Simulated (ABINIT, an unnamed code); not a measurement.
# PbS (Galena): G0W0 on several meshes in ABINIT

How does the mesh move the gap of PbS (Galena)?

Main program and level: ABINIT 10.8.3; PBE and many-body steps on it, plane waves.

The database entry behind the starting cell differs from later determinations by our own check (about 0.1 % short), so it need not match the best structure at ambient conditions.

### Step 1. The starting structure

The structure is cubic, space group Fm-3m (No. 225). The conventional cell has a = 5.931 Å, b = 5.931 Å, c = 5.931 Å, α = 90.00°, β = 90.00°, γ = 90.00°. Pb has 6 S at 2.97 Å nearest. Nearest to S lie 6 Pb at 2.97 Å. Farther neighbours and most contacts between anions are not listed.

The cell and positions come from the Crystallography Open Database and are kept as given unless a step says otherwise. Spin-orbit coupling is left out unless a step names it.

### Step 2. Empty states on the mesh, 6×6×6 mesh, 357 bands

This step: ABINIT 10.8.3; DFT, PBE, plane waves, norm-conserving pseudopotentials.

The sums over transitions need many empty states on a uniform mesh; this step solves for them.

File run.abi:

```
acell 3*1.0 Angstrom
rprim 
  0.000000000000 2.965750000000 2.965750000000
  2.965750000000 -0.000000000000 2.965750000000
  2.965750000000 2.965750000000 0.000000000000
ntypat 2
znucl 82 16
natom 2
typat 1 2
xred 
  0.000000000000 0.000000000000 0.000000000000
  0.500000000000 0.500000000000 0.500000000000
pp_dirpath "pseudos"
pseudos "Pb.upf, S.upf"
ecut 32
ngkpt 6 6 6
nshiftk 1
shiftk 0 0 0
kptopt 1
chksymbreak 0
irdden 1
istwfk *1
nband 357
prtvol 0
optdriver 6
gwr_task "HDIAGO"
paral_kgb 0
occopt 1
indata_prefix "in"
outdata_prefix "out"
tmpdata_prefix "tmp"
```

Started as:

```
$ OMP_NUM_THREADS=1 mpirun -n 8 abinit run.abi > log
```

The program printed:

```text
.Version 10.8.3 of ABINIT. v10.8.2 released Aug 2026.

 Symmetries : space group Fm -3 m (#225); Bravais cF (face-center cubic)
[... echo of the input left out ...]
== DATASET  1 ==================================================================
-   mpi_nproc: 8, omp_nthreads: 1 (-1 if OMP is not activated)

--- !DatasetInfo
iteration_state: {dtset: 1, }
dimensions: {natom: 2, nkpt: 16, mband: 357, nsppol: 1, nspinor: 1, nspden: 1, mpw: 3071, }
cutoff_energies: {ecut:  32.0, pawecutdg:  -1.0, }
[...]
Direct band gap semiconductor
 Fundamental gap:     0.362 (eV)
   VBM:     7.111 (eV) at k: [ 5.0000E-01,  0.0000E+00,  0.0000E+00]
   CBM:     7.473 (eV) at k: [ 5.0000E-01,  0.0000E+00,  0.0000E+00]
 Direct gap:         0.362 (eV) at k: [ 5.0000E-01,  0.0000E+00,  0.0000E+00]

== END DATASET(S) ==============================================================
================================================================================

 -outvars: echo values of variables after computation  --------
           etotal      0.0000000000E+00
            nband         357
             nkpt          16
          spgroup         225
 [... the other variables as echoed above ...]

 Calculation completed.
```

Wall time 58 s (8 MPI ranks of Arm Neoverse V1, shared host); peak memory 4.5 GiB; 7.7 min of CPU time.

Numbers from this step:

```yaml
gap: 0.3621 eV
k_of_the_valence_top: 0.5, 0, 0
k_of_the_conduction_bottom: 0.5, 0, 0
least_direct_gap: 0.3621 eV
k_points_computed: 16
lowest_point_of_the_top_converged_band_above_the_valence_top: 187.0895 eV
```

On this mesh the gap is 0.362 eV.

The density comes from a self-consistent run that is not shown.

### Step 3. Screening, 6×6×6 mesh, 150 bands, screening to 176.9 eV

The RPA dielectric matrix is built and inverted for each q.

This step: RPA screening on PBE, plane waves, norm-conserving pseudopotentials.

run.abi, as its differences from that of step 2:

```diff
@@ -20,10 +20,11 @@
 chksymbreak 0
-irdden 1
 istwfk *1
-nband 357
-prtvol 0
-optdriver 6
-gwr_task "HDIAGO"
-paral_kgb 0
 occopt 1
+irdwfk 1
+optdriver 3
+nband 150
+ecuteps 6.5
+inclvkb 2
+awtr 1
+symchi 1
 indata_prefix "in"
```

The program printed:

```text
.Version 10.8.3 of ABINIT. v10.8.2 released Aug 2026.

 Symmetries : space group Fm -3 m (#225); Bravais cF (face-center cubic)
[... echo of the input left out ...]
== DATASET  1 ==================================================================
-   mpi_nproc: 8, omp_nthreads: 1 (-1 if OMP is not activated)

--- !DatasetInfo
iteration_state: {dtset: 1, }
dimensions: {natom: 2, nkpt: 16, mband: 150, nsppol: 1, nspinor: 1, nspden: 1, mpw: 3071, }
cutoff_energies: {ecut:  32.0, pawecutdg:  -1.0, }
electrons: {nelect:   2.80000000E+01, charge:   0.00000000E+00, occopt:   1.00000000E+00, tsmear:   1.00000000E-02, }

 SCREENING: Calculation of the susceptibility and dielectric matrices

 Based on a program developped by R.W. Godby, V. Olevano, G. Onida, and L. Reining.
 Incorporated in ABINIT by V. Olevano, G.-M. Rignanese, and M. Torrent.
.Using double precision arithmetic ; gwpc =  8

[... cell and pseudopotentials left out ...]
--------------------------------------------------------------------------------

 ==== K-mesh for the wavefunctions ====
 Number of points in the irreducible wedge :    16
[... list of points left out ...]
 Together with 48 symmetry operations and time-reversal symmetry
 yields   216 points in the full Brillouin Zone.

 ==== Q-mesh for the screening function ====
 Number of points in the irreducible wedge :    16
[... list of points left out ...]
 Together with 48 symmetry operations and time-reversal symmetry
 yields   216 points in the full Brillouin Zone.

 setmesh: FFT mesh size selected  =    30x   30x   30
          total number of points  =        27000

 vcoul_init : cutoff-mode = AUXILIARY_FUNCTION
 q-points for optical limit:   1
     1)      0.000010    0.000020    0.000030

- screening: taking advantage of time-reversal symmetry
- Maximum band index for partially occupied states nbvw = 14
- Remaining bands to be divided among processors   nbcw = 136
- Number of bands treated by each node ~17

 Number of electrons calculated from density =   28.0000; Expected =   28.0000
 average of density, n =  0.079529
 r_s =    1.4425
 omega_plasma =   27.2032 [eV]

 calculating chi0 at frequencies [eV] :
  1    0.000000E+00    0.000000E+00
  2    0.000000E+00    2.720317E+01

--------------------------------------------------------------------------------
  q-point number  1        q = ( 0.000000, 0.000000, 0.000000) [r.l.u.]
--------------------------------------------------------------------------------
[... chi0 elements left out ...]
 For q-point:  0.000010 0.000020 0.000030
  dielectric constant =  31.0695
  dielectric constant without local fields =  33.1164

  Average fulfillment of the sum rule on Im[epsilon] for q-point    1 :     80.24  [%]
[... wings left out ...]
  q-point number  2        q = ( 0.166667, 0.000000, 0.000000) [r.l.u.]
--------------------------------------------------------------------------------
[... chi0 elements left out ...]
  Average fulfillment of the sum rule on Im[epsilon] for q-point    2 :     93.25  [%]

 [... 14 further q-points ...]
```

It took 3.7 min on 8 MPI ranks; peak memory 2.8 GiB; 30 min of CPU time.

Numbers from this step:

| Quantity | Value |
| --- | --- |
| ε∞ with local fields, on this mesh, along the program's q direction | 31.07 |
| the same without local fields | 33.12 |
| plasma frequency | 27.20 eV |
| plane waves in the screening matrix | 283 |

Local fields lower ε∞ by 6 %.

### Step 4. 6×6×6

The self-energy is evaluated for the states that the input lists, and the levels follow from it, in one-shot runs by the linearised quasiparticle equation.

This step: G0W0 on PBE, plane waves, norm-conserving pseudopotentials.

run.abi, as its differences from that of step 3:

```diff
@@ -23,8 +23,17 @@
 irdwfk 1
-optdriver 3
+optdriver 4
 nband 150
+gwcalctyp 0
+ecutsigx 32
+symsigma 1
+nkptgw 2
+kptgw 
+  0.5000000000 0.0000000000 0.0000000000
+  0.0000000000 0.0000000000 0.0000000000
+bdgw 
+  12 17
+  12 17
 ecuteps 6.5
-inclvkb 2
-awtr 1
-symchi 1
+irdscr 1
+ppmodel 1
 indata_prefix "in"
```

The program printed:

```text
.Version 10.8.3 of ABINIT. v10.8.2 released Aug 2026.

 Symmetries : space group Fm -3 m (#225); Bravais cF (face-center cubic)
[... echo of the input left out ...]
== DATASET  1 ==================================================================
-   mpi_nproc: 8, omp_nthreads: 1 (-1 if OMP is not activated)

--- !DatasetInfo
iteration_state: {dtset: 1, }
dimensions: {natom: 2, nkpt: 16, mband: 150, nsppol: 1, nspinor: 1, nspden: 1, mpw: 3071, }
cutoff_energies: {ecut:  32.0, pawecutdg:  -1.0, }
electrons: {nelect:   2.80000000E+01, charge:   0.00000000E+00, occopt:   1.00000000E+00, tsmear:   1.00000000E-02, }

 SIGMA: Calculation of the GW corrections

 Based on a program developped by R.W. Godby, V. Olevano, G. Onida, and L. Reining.
 Incorporated in ABINIT by V. Olevano, G.-M. Rignanese, and M. Torrent.
.Using double precision arithmetic ; gwpc =  8

[... cell and pseudopotentials left out ...]
--------------------------------------------------------------------------------

 ==== K-mesh for the wavefunctions ====
 Number of points in the irreducible wedge :    16
[... list of points left out ...]
 Together with 48 symmetry operations and time-reversal symmetry
 yields   216 points in the full Brillouin Zone.

 ==== Q-mesh for screening function ====
 Number of points in the irreducible wedge :    16
[... list of points left out ...]
 Together with 48 symmetry operations and time-reversal symmetry
 yields   216 points in the full Brillouin Zone.

 vcoul_init : cutoff-mode = AUXILIARY_FUNCTION
 q-points for optical limit:   1
     1)      0.000010    0.000020    0.000030
 setmesh: FFT mesh size selected  =    45x   45x   45
          total number of points  =        91125

 Number of electrons calculated from density =   28.0000; Expected =   28.0000
 average of density, n =  0.079529
 r_s =    1.4425
 omega_plasma =   27.2032 [eV]

 === KS Band Gaps ===
  >>>> For spin  1
   Minimum direct gap =   0.3621 [eV], located at k-point      :   0.5000  0.0000  0.0000
   Fundamental gap    =   0.3621 [eV], Top of valence bands at :   0.5000  0.0000  0.0000
                                       Bottom of conduction at :   0.5000  0.0000  0.0000
 SIGMA fundamental parameters:
 PLASMON POLE MODEL  1
 number of plane-waves for SigmaX                 3071
 number of plane-waves for SigmaC and W            283
 number of plane-waves for wavefunctions          3071
 number of bands                                   150
 number of independent spin polarizations            1
 number of spinorial components                      1
 number of k-points in IBZ                          16
 number of q-points in IBZ                          16
 number of symmetry operations                      48
 number of k-points in BZ                          216
 number of q-points in BZ                          216
 number of frequencies for dSigma/dE                 9
 frequency step for dSigma/dE [eV]                0.25
 number of omega for Sigma on real axis              0
 max omega for Sigma on real axis  [eV]           0.00
 zcut for avoiding poles [eV]                     0.10

 EPSILON^-1 parameters (SCR file):
 dimension of the eps^-1 matrix on file            283
 dimension of the eps^-1 matrix used               283
 number of plane-waves for wavefunctions          3071
 number of bands                                   150
 number of q-points in IBZ                          16
 number of frequencies                               2
 number of real frequencies                          1
 number of imag frequencies                          1

 matrix elements of self-energy operator (all in [eV])

 Perturbative Calculation

--- !SelfEnergy_ee
iteration_state: {dtset: 1, }
kpoint     : [   0.500,    0.000,    0.000, ]
spin       : 1
KS_gap     :    0.362
QP_gap     :    0.648
Delta_QP_KS:    0.285
data: !SigmaeeData |
     Band     E0 <VxcDFT>   SigX SigC(E0)      Z dSigC/dE  Sig(E)    E-E0       E
       12   5.324 -13.031 -15.876   1.959   0.767  -0.303 -13.711  -0.680   4.644
       13   5.324 -13.031 -15.876   1.959   0.767  -0.303 -13.711  -0.680   4.644
       14   7.111 -13.946 -15.143   0.631   0.784  -0.275 -14.390  -0.443   6.668
       15   7.473  -9.983  -6.763  -3.416   0.808  -0.237 -10.141  -0.158   7.315
       16   9.069 -10.964  -7.342  -3.594   0.808  -0.238 -10.941   0.023   9.092
       17   9.069 -10.964  -7.342  -3.594   0.808  -0.238 -10.941   0.023   9.092

--- !SelfEnergy_ee
iteration_state: {dtset: 1, }
kpoint     : [   0.000,    0.000,    0.000, ]
spin       : 1
KS_gap     :    7.387
QP_gap     :    8.244
Delta_QP_KS:    0.858
data: !SigmaeeData |
     Band     E0 <VxcDFT>   SigX SigC(E0)      Z dSigC/dE  Sig(E)    E-E0       E
[...]
15  12.321 -12.027  -7.000  -4.803   0.785  -0.274 -11.851   0.176  12.497
       16  12.321 -12.027  -7.000  -4.803   0.785  -0.274 -11.851   0.176  12.497
       17  12.321 -12.027  -7.000  -4.803   0.785  -0.274 -11.851   0.176  12.497

== END DATASET(S) ==============================================================
================================================================================

 -outvars: echo values of variables after computation  --------
           etotal      0.0000000000E+00
            nband         150
             nkpt          16
          spgroup         225
 [... the other variables as echoed above ...]

 Calculation completed.
```

Elapsed: 26 s, on 8 MPI ranks; peak memory 2.7 GiB; 3.4 min of CPU time.

Numbers from this step:

| Property | Result |
| --- | --- |
| G0W0 gap on the points computed | 0.6470 eV |
| starting gap on the mesh | 0.3621 eV |
| k of the valence top | 0.5, 0, 0 |
| k of the conduction bottom | 0.5, 0, 0 |
| Z at the valence top | 0.784 |
| Z at the conduction bottom | 0.808 |
| least direct G0W0 gap on the computed points | 0.6470 eV |

The gap on the mesh goes from 0.36 eV to 0.65 eV, a correction of +0.28 eV.

### Step 5. Empty states on the mesh, 4×4×4 mesh, 158 bands

This step: DFT, PBE, plane waves, norm-conserving pseudopotentials.

run.abi, as its differences from that of step 4:

```diff
@@ -15,3 +15,3 @@
 ecut 32
-ngkpt 6 6 6
+ngkpt 4 4 4
 nshiftk 1
@@ -20,20 +20,10 @@
 chksymbreak 0
+irdden 1
 istwfk *1
+nband 158
+prtvol 0
+optdriver 6
+gwr_task "HDIAGO"
+paral_kgb 0
 occopt 1
-irdwfk 1
-optdriver 4
-nband 150
-gwcalctyp 0
-ecutsigx 32
-symsigma 1
-nkptgw 2
-kptgw 
-  0.5000000000 0.0000000000 0.0000000000
-  0.0000000000 0.0000000000 0.0000000000
-bdgw 
-  12 17
-  12 17
-ecuteps 6.5
-irdscr 1
-ppmodel 1
 indata_prefix "in"
```

The program printed:

```text
[banner, memory and clock lines left out]
.Version 10.8.3 of ABINIT. v10.8.2 released Aug 2026.

 Symmetries : space group Fm -3 m (#225); Bravais cF (face-center cubic)
[... echo of the input left out ...]
== DATASET  1 ==================================================================
-   mpi_nproc: 8, omp_nthreads: 1 (-1 if OMP is not activated)

--- !DatasetInfo
iteration_state: {dtset: 1, }
dimensions: {natom: 2, nkpt: 8, mband: 158, nsppol: 1, nspinor: 1, nspden: 1, mpw: 3071, }
cutoff_energies: {ecut:  32.0, pawecutdg:  -1.0, }
[...]
Integrated=    2.8000E+01

 === KS gaps after direct diagonalization ===
 Direct band gap semiconductor
 Fundamental gap:     0.362 (eV)
   VBM:     7.111 (eV) at k: [ 5.0000E-01,  0.0000E+00,  0.0000E+00]
   CBM:     7.473 (eV) at k: [ 5.0000E-01,  0.0000E+00,  0.0000E+00]
 Direct gap:         0.362 (eV) at k: [ 5.0000E-01,  0.0000E+00,  0.0000E+00]

== END DATASET(S) ==============================================================

 -outvars: echo values of variables after computation  --------
           etotal      0.0000000000E+00
            nband         158
             nkpt           8
          spgroup         225
 [... the other variables as echoed above ...]

 Calculation completed.
```

Run time: 29 s. Hardware: 8 MPI ranks; peak memory 4.5 GiB.

This step gave:

| Quantity | Value |
| --- | --- |
| gap | 0.3621 eV |
| k of the valence top | 0.5, 0, 0 |
| k of the conduction bottom | 0.5, 0, 0 |
| least direct gap | 0.3621 eV |
| k points computed | 8 |
| lowest point of the top converged band, above the valence top | 97.3208 eV |

On this mesh the gap is 0.362 eV.

### Step 6. Screening, 4×4×4 mesh, 150 bands, screening to 176.9 eV

This step: RPA screening on PBE, plane waves, norm-conserving pseudopotentials.

run.abi, as its differences from that of step 5:

```diff
@@ -20,10 +20,11 @@
 chksymbreak 0
-irdden 1
 istwfk *1
-nband 158
-prtvol 0
-optdriver 6
-gwr_task "HDIAGO"
-paral_kgb 0
 occopt 1
+irdwfk 1
+optdriver 3
+nband 150
+ecuteps 6.5
+inclvkb 2
+awtr 1
+symchi 1
 indata_prefix "in"
```

The program printed:

```text
.Version 10.8.3 of ABINIT. v10.8.2 released Aug 2026.

 Symmetries : space group Fm -3 m (#225); Bravais cF (face-center cubic)
[... echo of the input left out ...]
== DATASET  1 ==================================================================
-   mpi_nproc: 8, omp_nthreads: 1 (-1 if OMP is not activated)

--- !DatasetInfo
iteration_state: {dtset: 1, }
dimensions: {natom: 2, nkpt: 8, mband: 150, nsppol: 1, nspinor: 1, nspden: 1, mpw: 3071, }
cutoff_energies: {ecut:  32.0, pawecutdg:  -1.0, }
electrons: {nelect:   2.80000000E+01, charge:   0.00000000E+00, occopt:   1.00000000E+00, tsmear:   1.00000000E-02, }

 SCREENING: Calculation of the susceptibility and dielectric matrices

 Based on a program developped by R.W. Godby, V. Olevano, G. Onida, and L. Reining.
 Incorporated in ABINIT by V. Olevano, G.-M. Rignanese, and M. Torrent.
.Using double precision arithmetic ; gwpc =  8

[... cell and pseudopotentials left out ...]
--------------------------------------------------------------------------------

 ==== K-mesh for the wavefunctions ====
 Number of points in the irreducible wedge :     8
[... list of points left out ...]
 Together with 48 symmetry operations and time-reversal symmetry
 yields    64 points in the full Brillouin Zone.

 ==== Q-mesh for the screening function ====
 Number of points in the irreducible wedge :     8
[... list of points left out ...]
 Together with 48 symmetry operations and time-reversal symmetry
 yields    64 points in the full Brillouin Zone.

 setmesh: FFT mesh size selected  =    30x   30x   30
          total number of points  =        27000

 vcoul_init : cutoff-mode = AUXILIARY_FUNCTION
 q-points for optical limit:   1
     1)      0.000010    0.000020    0.000030

- screening: taking advantage of time-reversal symmetry
- Maximum band index for partially occupied states nbvw = 14
- Remaining bands to be divided among processors   nbcw = 136
- Number of bands treated by each node ~17

 Number of electrons calculated from density =   28.0000; Expected =   28.0000
 average of density, n =  0.079529
 r_s =    1.4425
 omega_plasma =   27.2032 [eV]

 calculating chi0 at frequencies [eV] :
  1    0.000000E+00    0.000000E+00
  2    0.000000E+00    2.720317E+01

--------------------------------------------------------------------------------
  q-point number  1        q = ( 0.000000, 0.000000, 0.000000) [r.l.u.]
--------------------------------------------------------------------------------
[... chi0 elements left out ...]
 For q-point:  0.000010 0.000020 0.000030
  dielectric constant =  71.2224
  dielectric constant without local fields =  77.8863

  Average fulfillment of the sum rule on Im[epsilon] for q-point    1 :     80.35  [%]
[... wings left out ...]
  q-point number  2        q = ( 0.250000, 0.000000, 0.000000) [r.l.u.]
--------------------------------------------------------------------------------
[... chi0 elements left out ...]
  Average fulfillment of the sum rule on Im[epsilon] for q-point    2 :     90.55  [%]

 [... 6 further q-points ...]
```

The job ended after 33 s (8 MPI ranks; peak memory 1.7 GiB).

This step gave:

```yaml
eps_infinity_with_local_fields_on_this_mesh_along_the_program_s_q_direction: 71.22
the_same_without_local_fields: 77.89
plasma_frequency: 27.20 eV
plane_waves_in_the_screening_matrix: 283
```

(Continued in part 2 of 2.)

[Paths, hosts, dates, memory and timing lines, banners, echoed tables and standing remarks are left out of the program output.]

[Logs are printed without paths, hosts, clocks, repeated set-up lines and the standing remarks that a program may print on its own settings, such as how far it seeks lower states.]

[Runs of the session that timed out or met a known fault of the program may be left out.]

[Hosts, paths, dates, database ids (printed as entryN), source tags and the programs' standing remarks are cut or masked in the printed files.]

[G0W0 gaps are taken among the corrected bands and points alone; a level outside them can change the order at an edge.]

[Where the unnamed code stands beside ABINIT at settings called matched, ABINIT's density can come from a denser mesh and the files from another edition; pairs whose starting gaps differed by over 0.03 eV were left out, so agreement reads better than it is.]
